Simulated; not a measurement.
# Charge state −1 of Cs_Na in Na2MoO4 (Fd-3m)

Wanted: the geometry of Cs_Na at charge −1 in Na2MoO4 (Fd-3m), and the states that it brings. We take a cell of 56 host atoms with 1 Na taken out and 1 Cs put in.

Program: an electronic-structure code. Level of theory: plane-wave PAW DFT, PBEsol; relaxation and single points of a defect supercell at fixed charge in a uniform background. Results are calculated unless marked as measured.

Most raw output is cut from this account.

### Step 1. The starting structure

The cell holds 56 atoms: 15 Na, 1 Cs, 8 Mo and 32 O. Its edges and angles: a = 9.086 Å, b = 9.086 Å, c = 9.086 Å, α = 90.0°, β = 90.0°, γ = 90.0°. It derives from Na2MoO4 (space group Fd-3m). Nearest the centre at fractional (0.375, 0.625, 0.875): Cs14 at 0.00 Å, O25 at 2.39 Å, O44 at 2.39 Å, O34 at 2.39 Å, O54 at 2.39 Å, O50 at 2.39 Å, O30 at 2.39 Å, Na7 at 3.21 Å. The cell carries charge −1.

The host's dielectric constants go in as inputs: 2.94 for the electrons alone, 6.43 with the ions, from a response run on this crystal (DFPT, PBEsol) at that run's own cell.

The cell's shortest repeat is 9.1 Å.

The total moment is held at 1 μB.

### Step 2. Geometry, PBEsol

Random displacements of about 0.05 Å break the site symmetry at the start, so that the relaxation can reach a distorted minimum if there is one. Forces are taken at one point at (¼, ¼, ¼). The cell holds 1 electron more than the neutral one, with a uniform background that keeps it neutral on the whole. The electron count is odd, so at least one spin is unpaired; this run locks the moment at 1 μB.

Input file qm1_M1.relax/input.yaml:

```yaml
crystal:
  lattice:
    - [9.08573038, 0.0, 0.0]
    - [0.0, 9.08573038, 0.0]
    - [0.0, 0.0, 9.08573038]
  atoms:
    - { symbol: Na, position: [0.125, 0.125, 0.125] }
    - { symbol: Na, position: [0.125, 0.625, 0.625] }
    - { symbol: Na, position: [0.625, 0.125, 0.625] }
    - { symbol: Na, position: [0.625, 0.625, 0.125] }
    - { symbol: Na, position: [0.125, 0.375, 0.375] }
    - { symbol: Na, position: [0.125, 0.875, 0.875] }
    - { symbol: Na, position: [0.625, 0.375, 0.875] }
    - { symbol: Na, position: [0.625, 0.875, 0.375] }
    - { symbol: Na, position: [0.375, 0.375, 0.125] }
    - { symbol: Na, position: [0.375, 0.875, 0.625] }
    - { symbol: Na, position: [0.875, 0.375, 0.625] }
    - { symbol: Na, position: [0.875, 0.875, 0.125] }
    - { symbol: Na, position: [0.375, 0.125, 0.375] }
    - { symbol: Cs, position: [0.375, 0.625, 0.875] }
    - { symbol: Na, position: [0.875, 0.125, 0.875] }
    - { symbol: Na, position: [0.875, 0.625, 0.375] }
    - { symbol: Mo, position: [0.0, 0.0, 0.5] }
    - { symbol: Mo, position: [0.0, 0.5, 0.0] }
    - { symbol: Mo, position: [0.5, 0.0, 0.0] }
    - { symbol: Mo, position: [0.5, 0.5, 0.5] }
    - { symbol: Mo, position: [0.25, 0.25, 0.75] }
    - { symbol: Mo, position: [0.25, 0.75, 0.25] }
    - { symbol: Mo, position: [0.75, 0.25, 0.25] }
    - { symbol: Mo, position: [0.75, 0.75, 0.75] }
    - { symbol: O, position: [0.36275759, 0.36275759, 0.86275759] }
    - { symbol: O, position: [0.36275759, 0.86275759, 0.36275759] }
    - { symbol: O, position: [0.86275759, 0.36275759, 0.36275759] }
    - { symbol: O, position: [0.86275759, 0.86275759, 0.86275759] }
    - { symbol: O, position: [0.38724241, 0.11275759, 0.11275759] }
    - { symbol: O, position: [0.38724241, 0.61275759, 0.61275759] }
    - { symbol: O, position: [0.88724241, 0.11275759, 0.61275759] }
    - { symbol: O, position: [0.88724241, 0.61275759, 0.11275759] }
    - { symbol: O, position: [0.11275759, 0.11275759, 0.38724241] }
    - { symbol: O, position: [0.11275759, 0.61275759, 0.88724241] }
    - { symbol: O, position: [0.61275759, 0.11275759, 0.88724241] }
    - { symbol: O, position: [0.61275759, 0.61275759, 0.38724241] }
    - { symbol: O, position: [0.11275759, 0.38724241, 0.11275759] }
    - { symbol: O, position: [0.11275759, 0.88724241, 0.61275759] }
    - { symbol: O, position: [0.61275759, 0.38724241, 0.61275759] }
    - { symbol: O, position: [0.61275759, 0.88724241, 0.11275759] }
    - { symbol: O, position: [0.13724241, 0.13724241, 0.86275759] }
    - { symbol: O, position: [0.13724241, 0.63724241, 0.36275759] }
    - { symbol: O, position: [0.63724241, 0.13724241, 0.36275759] }
    - { symbol: O, position: [0.63724241, 0.63724241, 0.86275759] }
    - { symbol: O, position: [0.13724241, 0.36275759, 0.63724241] }
    - { symbol: O, position: [0.13724241, 0.86275759, 0.13724241] }
    - { symbol: O, position: [0.63724241, 0.36275759, 0.13724241] }
    - { symbol: O, position: [0.63724241, 0.86275759, 0.63724241] }
    - { symbol: O, position: [0.38724241, 0.38724241, 0.38724241] }
    - { symbol: O, position: [0.38724241, 0.88724241, 0.88724241] }
    - { symbol: O, position: [0.88724241, 0.38724241, 0.88724241] }
    - { symbol: O, position: [0.88724241, 0.88724241, 0.38724241] }
    - { symbol: O, position: [0.36275759, 0.13724241, 0.63724241] }
    - { symbol: O, position: [0.36275759, 0.63724241, 0.13724241] }
    - { symbol: O, position: [0.86275759, 0.13724241, 0.13724241] }
    - { symbol: O, position: [0.86275759, 0.63724241, 0.63724241] }
  host:
    repeats: [1, 1, 1]
    atoms:
      - { symbol: Na, position: [0.125, 0.125, 0.125] }
      - { symbol: Na, position: [0.125, 0.625, 0.625] }
      # ... 54 more atoms of the perfect host
total_charge: -1
basis:
  ecutwfc: 420
  xc_grid: 2
hamiltonian:
  xc: pbesol
kpoints:
  mp_grid: { grid: [1, 1, 1], shift: [0.25, 0.25, 0.25] }
magnetization:
  spin_polarized: true
  initial_magnetization: 1
  spin_locking: { lock_magnetization: hard }
scf:
  occupations: { method: fixed }
  max_iter: 100
output:
  forces: true
  charged_corrections:
    epsilon: 2.94
    static_epsilon: 6.43
    defect_position: [0.375, 0.625, 0.875]
relax:
  f_tol: 0.02
  max_steps: 80
  random_displacement: { amplitude: 0.05, seed: 3923 }
checkpoint:
  write: "../qm1_M1.relax.run"
  compress: false
  write_wavefunctions: true
  write_every: 100000
```

Command:

```bash
> dft run input.yaml --threads 4 --pin off --max-ram 7536MiB --backend cpu --events-out ev --progress --plain --runs-dir out
```

Run time: 6 min. Hardware: 4 threads of Arm Neoverse N1, shared host; peak memory 2.1 GiB.

The run stopped without converging, so none of its numbers is a property of the system.

The program's message: “Error: did not converge after 100 iterations: dr2 = 2.10e-1 (threshold 1.00e-4), under the density mixer `msr1`, which `scf.mixing.algorithm: auto` chose by the deck's other keys (type `scf.mixing.alg …”

### Step 3. Geometry

Each atom starts 0.05 Å or so off its site in a random direction: a symmetric start keeps its symmetry, and would miss off-centre moves and Jahn–Teller distortions. Forces are taken at one point at (¼, ¼, ¼). The cell holds 1 electron more than the neutral one, with a uniform background that keeps it neutral on the whole. The electron count is odd, so at least one spin is unpaired; this run locks the moment at 1 μB.

The mend: a small smearing, so that levels that cross can share an electron.

qm1_M1.relax_smeared/input.yaml, as its differences from qm1_M1.relax/input.yaml of step 2:

```diff
@@ -81,3 +81,3 @@
 scf:
-  occupations: { method: fixed }
+  occupations: { method: fermi_dirac, width: 0.01 }
   max_iter: 100
@@ -94,3 +94,3 @@
 checkpoint:
-  write: "../qm1_M1.relax.run"
+  write: "../qm1_M1.relax_smeared.run"
   compress: false
```

The job ended after 7 min (4 threads; peak memory 2.5 GiB).

Step by step:

```csv
step,energy less that of the first step (eV),largest force component (eV/Å)
1,0.0000,4.4391
2,-3.0857,1.4298
3,-3.8618,0.2242
4,-3.9366,0.1230
5,-3.9407,0.1095
6,-3.9459,0.0272
7,-3.9462,0.0076
```

The atoms that moved most (Å, from the sites as typed, ahead of the random displacement, the mean shift of all atoms taken out):

```csv
atom,dx,dy,dz,length
O25,0.096,-0.374,0.096,0.398
O50,-0.095,0.372,-0.095,0.396
O30,-0.088,0.091,-0.367,0.388
O34,-0.367,0.091,-0.088,0.388
O44,0.367,-0.091,0.088,0.388
O54,0.087,-0.090,0.366,0.387
Mo21,-0.003,-0.133,-0.003,0.133
Mo19,0.003,0.132,0.003,0.132
```

The largest force component ends at 0.0076 eV/Å, within the tolerance of 0.02 eV/Å. The energy fell by 3.95 eV, counted from the randomly displaced start.

Neighbours of Cs14 at the end:

```csv
atom,distance (Å)
O30,2.749
O34,2.750
O44,2.750
O54,2.750
O25,2.755
O50,2.756
Na2,3.271
Na4,3.272
Na7,3.277
Na9,3.277
Na10,3.278
Na6,3.278
```

### Step 4. Single point on the relaxed structure

Defect states can disperse in a cell of this size, so the energy is taken again at a 2×2×2 shifted mesh, on the relaxed structure. This run also reports how far each state near the gap is spread, and the spin density at the nuclei.

The sampling is now a 2×2×2 shifted mesh.

Input file qm1_M1.point/input.yaml:

```yaml
crystal:
  checkpoint: "../qm1_M1.relax_smeared.run"
  host: checkpoint
total_charge: -1
basis:
  ecutwfc: 420
  xc_grid: 2
hamiltonian:
  xc: pbesol
kpoints:
  mp_grid: { grid: [2, 2, 2], shift: [0.5, 0.5, 0.5] }
magnetization:
  spin_polarized: true
  initial_magnetization: 1
  spin_locking: { lock_magnetization: hard }
scf:
  occupations: { method: fermi_dirac, width: 0.01 }
  max_iter: 100
output:
  forces: true
  eigenvalues: true
  charged_corrections:
    epsilon: 2.94
    static_epsilon: 6.43
    defect_position: [0.375, 0.625, 0.875]
  eigenstates: { localisation: true }
  populations: true
  efg: {}
  band_densities: [{ bands: [v1, v1] }, { bands: [c1, c1] }]
  write_density: true
  write_potential: true
  volumetric_format: npy
checkpoint:
  read: "../qm1_M1.relax_smeared.run"
  write: "../qm1_M1.point.run"
  compress: false
  write_wavefunctions: false
  write_every: 100000
```

Run time: 5.2 min. Hardware: 4 threads; peak memory 4.3 GiB.

Under PBEsol at a 2×2×2 shifted mesh the largest force component on this structure is 0.04 eV/Å.

From eigenstates.tsv, first k-point; energies on the run's zero. The participation number counts the atoms that a state is spread over, of 56; bands count from 0.

```csv
spin,band,energy (eV),occupation,participation,largest share on,share
down,218,4.570,1.00,17.9,O45,0.10
down,219,4.589,1.00,21.6,O34,0.07
down,220,4.599,1.00,20.4,O25,0.10
down,221,4.648,1.00,23.0,O30,0.07
down,222,4.722,1.00,12.2,O25,0.16
down,223,4.801,1.00,18.5,O30,0.09
down,224,9.103,0.00,20.7,Mo23,0.11
down,225,9.123,0.00,8.2,Mo23,0.23
down,226,9.155,0.00,16.0,Mo23,0.15
down,227,9.174,0.00,19.7,Mo19,0.11
down,228,9.181,0.00,21.1,Mo23,0.10
up,219,4.572,1.00,22.1,O36,0.06
up,220,4.586,1.00,20.0,O25,0.10
up,221,4.632,1.00,23.3,O30,0.06
up,222,4.699,1.00,12.9,O25,0.16
up,223,4.781,1.00,18.9,O30,0.09
up,224,8.979,0.99,20.8,Mo21,0.10
up,225,9.066,0.02,11.1,Mo23,0.19
up,226,9.072,0.01,19.0,Mo19,0.12
up,227,9.086,0.00,17.6,Mo23,0.13
up,228,9.119,0.00,19.0,Mo19,0.12
up,229,9.145,0.00,15.1,Mo20,0.12
```

Valence electrons by atom (Löwdin), nearest atoms first, with the excess over far atoms of the same element, which can also hold differences between inequivalent host sites (the log counts sites from 0):

```csv
atom,distance from the centre (Å),electrons,excess
Cs14,0.00,8.044,-
O54,2.75,6.710,-0.010
O44,2.75,6.710,-0.010
O30,2.75,6.711,-0.010
O34,2.75,6.711,-0.010
O50,2.75,6.713,-0.008
O25,2.76,6.713,-0.007
Na4,3.27,8.279,0.016
```

The largest moments in the atoms' spheres: Mo21 0.06, Mo19 0.06, Mo20 0.05, Mo18 0.05, Mo24 0.05, Mo22 0.05 μB.

Contact couplings A = (2/3) μ0 ge μB gN μN ρs / (2S h), for each element's most abundant magnetic isotope:

```csv
atom,isotope,distance from the centre (Å),contact spin density (e/Å³),A (MHz)
Cs14,133Cs,0.00,0.734,64.2
Na3,23Na,5.54,0.0635,11.1
Na1,23Na,5.54,0.0635,11.1
Na11,23Na,5.54,0.0618,10.8
Na5,23Na,5.54,0.0618,10.8
Na8,23Na,5.53,0.0616,10.8
Na12,23Na,5.53,0.0616,10.8
Mo21,95Mo,3.89,-0.155,6.7
Mo19,95Mo,3.89,-0.154,6.7
Mo20,95Mo,3.89,-0.146,6.3
```

Spin density in the ac plane at fractional y = 0.625, through the centre, with atoms of Na and Cs and O within 0.45 Å of it.

Ten even steps from '_' (-0.10 × 1e-2 e/Å³) to '@' (1.86 × 1e-2 e/Å³), each cell a mean:
```
..__________________________________..__________::
____::::____________________....__----..__________
--####**..__________________..--**%%##..__________
==%%::::..__________________..--**....__________..
....____________________________..____..________..
____________________________________..::..________
____________________________________..::..________
________________......______________________....__
________________..==--__________________..--====..
__________________**++________________..--==......
______________..++@@..________________......______
______________..--==..__....__________....________
____....________..____..::::____......____________
____..==::______________..____::==::..____________
______==::____________________::--..______________
__..====____________________..++::________________
....::..__......____________..::..________________
....______..::..__..::..__________________________
____________..____####..______________________....
________________..**--______________________..::..
________________==%%::________________..::--====..
________________..::..__________________::==..____
..______________________________________________..
..____________________________________________..::
```
Columns run along a (9.1 Å), rows up along c (9.1 Å). Atoms in or near the plane, at fractional coordinates: Na at (0.12, 0.62), Na at (0.63, 0.13), Cs at (0.37, 0.87), Na at (0.87, 0.37), O at (0.38, 0.57), O at (0.88, 0.12), O at (0.07, 0.88), O at (0.62, 0.38), O at (0.13, 0.37), O at (0.68, 0.87), O at (0.37, 0.18), O at (0.87, 0.63).

Electrostatic potential energy in the ac plane at fractional y = 0.625, through the centre, with atoms of Na and Cs and O within 0.45 Å of it. With pseudopotentials it is smooth inside the atoms' cores, unlike the true potential.

Ten even steps from '0' (-44 eV) to '9' (11 eV), each cell a mean:
```
8889999755568999999999988
7337998545457998447999998
4004997455546996103999999
6225997555546996214899999
9779998644458999767889999
9999999876789999988889999
9988899999999999998888999
9843689999999999998874479
9500279975699999999940159
9610389830169999999962269
9865799830168899999997799
9999999974588889999999999
9999999999988888999998889
9964699999988863379973268
9720389999999840159840038
9821389999999962379961048
9976788899999997899986689
9999988887899999999999999
9999988842489988889999999
9999999720179962269985469
9999999842489830038961038
9999999998899850158972148
8899999999999987789997688
8899999988889999999999988
```
Columns run along a (9.1 Å; values clipped at the 3rd and 97th percentile), rows up along c (9.1 Å). Atoms in or near the plane, at fractional coordinates: Na at (0.12, 0.62), Na at (0.63, 0.13), Cs at (0.37, 0.87), Na at (0.87, 0.37), O at (0.38, 0.57), O at (0.88, 0.12), O at (0.07, 0.88), O at (0.62, 0.38), O at (0.13, 0.37), O at (0.68, 0.87), O at (0.37, 0.18), O at (0.87, 0.63).

[end of part 1 of 2]

[Logs are printed without paths, hosts, clocks, repeated set-up lines and the standing remarks that a program may print on its own settings, such as how far it seeks lower states.]

[Hosts, paths, dates, database ids (printed as entryN), source tags and the programs' standing remarks are cut or masked in the printed files.]

[A defect's name tells the site on which it was built; relaxed atoms can leave that site.]

[For some hosts the program warned that the k-mesh of the response run may be too coarse for force constants and the static dielectric constant; such warnings are not shown here.]
